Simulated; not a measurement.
# MnSe in P6_3/mmc, not its usual structure: exchange against the Hubbard U, a fit and a prediction

How does one exchange coupling of MnSe in P6_3/mmc, not its usual structure follow the Hubbard U? One row of the series is withheld as a test of the fit.

Method: PBEsol with U = 4 eV on Mn d; plane-wave spin-polarised DFT, collinear, default PAW files, exchange couplings from one run's states.

In doubt: warnings of the run leave room for a lower electronic state (in some of the runs), so energies may not be the lowest and differences between runs may mislead.

## (1) The starting structure

Symmetry: P6_3/mmc, No. 194, hexagonal system. Conventional cell: a = 3.859 Å, b = 3.859 Å, c = 5.972 Å, α = 90.00°, β = 90.00°, γ = 120.00°. Mn has 6 Se at 2.68 Å and 2 Mn at 2.99 Å nearest. Nearest to Se lie 6 Mn at 2.68 Å. Farther neighbours and most contacts between anions are not listed.

Coordinates:

```cif
data_structure
_symmetry_space_group_name_H-M 'P6_3/mmc'
_symmetry_Int_Tables_number 194
_cell_length_a 3.8594
_cell_length_b 3.8594
_cell_length_c 5.9724
_cell_angle_alpha 90.000
_cell_angle_beta 90.000
_cell_angle_gamma 120.000
_cell_volume 77.04
loop_
_atom_site_label
_atom_site_type_symbol
_atom_site_symmetry_multiplicity
_atom_site_Wyckoff_symbol
_atom_site_fract_x
_atom_site_fract_y
_atom_site_fract_z
_atom_site_occupancy
Mn1 Mn 2 a 0.00000 0.00000 0.00000 1
Se1 Se 2 d 0.66667 0.33333 0.25000 1
```

## (2) The reference run

Contents of input.yaml:

```yaml
crystal:
  lattice:
    - [3.8593697997, 0.0, 0.0]
    - [-1.9296848998, 3.3423122891, 0.0]
    - [0.0, 0.0, 5.972411]
  atoms:
    - { symbol: Mn, position: [0.0, 0.0, 0.0], spin: 4.4 }
    - { symbol: Mn, position: [0.0, 0.0, 0.5], spin: -4.4 }
    - { symbol: Se, position: [0.66666667, 0.33333333, 0.25] }
    - { symbol: Se, position: [0.33333333, 0.66666667, 0.75] }
magnetization:
  spin_polarized: true
kpoints:
  mp_grid: { grid: [8, 8, 4] }
  band_path:
    path:
      - [0.0, 0.0, 0.0]
      - [0.5, 0.0, 0.0]
      - [0.3333333333, 0.3333333333, 0.0]
      - [0.0, 0.0, 0.0]
      - [0.0, 0.0, 0.5]
      - [0.5, 0.0, 0.5]
      - [0.3333333333, 0.3333333333, 0.5]
    npoints: 11
hamiltonian:
  xc: pbesol
  hubbard:
    sites: [{ species: Mn, l: d, u_eff: 4.0, starting_ns: occupation_matrices }]
    projectors: ortho-atomic
scf:
  occupations: { method: fermi_dirac, width: 0.05 }
  lower_state_search: "off"
output:
  write_bands: true
  eigenstates:
    nscf_kmesh: { grid: [8, 8, 4] }
    top_band: c46
    exchange_couplings: { magnetic: [{ species: Mn }] }
checkpoint:
  read: ground.run
```

Started as:

```
> dft run input.yaml --threads 4 --pin off --max-ram 8192MiB --backend cpu --events-out ev --progress --plain --runs-dir out
```

Numbers of over 12 decimals in the logs are rounded to 6 here.

The program printed:

```text
[...]
k-point 1 ↑: bands = [... 27 lower, 9.5433, 9.5866, 10.7961, 10.7961, 13.1970, 13.7967, 13.7967, 14.4320, ... 8 higher]
  k-point 2 ↑: bands = [... 27 lower, 9.3178, 9.3178, 11.1126, 11.1126, 12.9781, 13.7108, 13.7108, 14.6782, ... 8 higher]
  k-point 34 ↓: bands = [... 27 lower, 7.5217, 7.5243, 10.2135, 10.4305, 13.6859, 14.2218, 14.3289, 14.5309, ... 8 higher]
Occupation matrices written to <dir>
[key lines of the parts left out:]
SCF converged after 14 iterations
Magnetization: 0.0000 μB (31.0000 up, 31.0000 down)
Free energy (F): -18585.219222 eV
Fermi energy:    11.946797 eV
```

It took 2.5 min on 4 threads of Arm Neoverse V1, shared host; peak memory 1.6 GiB; 9.8 min of CPU time.

The state is antiferromagnetic, the couplings are taken by the formula for constrained moments, and E = −Σ J_ij e_i·e_j over ordered pairs of unit vectors. The series follows the Mn–Mn pairs at 2.99 Å that are the strongest in this run. The other runs read the same saved state with another U_eff and converge it again.

## (3) The series

| U (eV) | J (meV) | mean-field temperature (K) | largest moment (μB) | cheapest rotation on the mesh | gap |
| --- | --- | --- | --- | --- | --- |
| 0 | -28.44 | 831 | 4.02 | not negative | open |
| 2.4 | ? | ? | ? | ? | ? |
| 4 | -15.37 | 429 | 4.39 | not negative | open |
| 5.6 | -12.44 | 317 | 4.47 | not negative | open |

The cheapest rotation is the lowest energy of a small turn of the moments; a negative one marks a state that is not the lowest by its couplings. Wanted: J at U = 2.4 eV.

## (4) The fit

As a first guess: antiferromagnetic exchange by virtual hops, direct or through an anion, goes as t²/(U + Δ) in its simplest form, with a hopping t and an offset Δ that U does not change. Then 1/|J| is a straight line in U: 1/|J| = a + b U.

| x = U | y = 1/\|J\| | x − x̄ | y − ȳ | fit |
| --- | --- | --- | --- | --- |
| 0 | 0.03516 | -3.20 | -0.0250 | 0.03473 |
| 4 | 0.06506 | 0.800 | 0.00486 | 0.06657 |
| 5.6 | 0.08039 | 2.4 | 0.0202 | 0.07931 |

With x̄ = 3.200 and ȳ = 0.06020, least squares gives b = Σ(x − x̄)(y − ȳ)/Σ(x − x̄)² = 0.007960 and a = ȳ − b x̄ = 0.03473. At x = 2.4 the line gives y = 0.05383, so J = -18.6 meV.

## (5) Outcome

```json
{
  "J predicted by the fit": "-18.6 meV",
  "J of the withheld run": "-19.3 meV",
  "mean-field temperature of the withheld run": "570 K",
  "largest moment of the withheld run": "4.29 μB",
  "its cheapest rotation and gap": "not negative, open"
}
```

The fit predicts -18.6 meV, and the withheld run gave -19.3 meV: a miss of 3.9 %. The line holds the rows used within 3 % of J. No offset Δ is read from this fit.

What this leaves open: Temperatures are mean-field values for classical spins, which lie above the model's own transition. Against total energies, these couplings put the other orders at 31 meV («antiferro q=(0,1/2,0) +−−+», self-consistent 35), 57 meV («antiferro q=(0,1/2,1/2) +−+−», self-consistent 57), 55 meV («antiferro q=(0,0,1/2) +−+−», self-consistent 58), 78 meV («antiferro q=(0,1/2,0) +−+−», self-consistent 78) and 120 meV («ferro ++», self-consistent 136) a magnetic atom above «antiferro +−» (free energies at a smearing of 0.05 eV; pairs out to 11.8 Å, the last 1 Å of which moves the sums by up to 0.45 meV; q in fractions of the reciprocal vectors of the smallest cell). The cell is a computed entry of a database, at its computed volume; whether it is the phase that this substance takes at low temperature was not checked, so the results belong to this structure alone. The program's own search for lower states was off in the run that this rests on.

[Logs and program files are shortened in this print: banners, set-up blocks, solver, clock and traceback lines can be left out without a mark of their own.]

[Logs are printed without paths, hosts, clocks, repeated set-up lines and the standing remarks that a program may print on its own settings, such as how far it seeks lower states.]

[Hosts, paths, dates, database ids (printed as entryN), source tags and the programs' standing remarks are cut or masked in the printed files.]

[Where a cell is said to come from a database of computed structures, the database is the Materials Project.]
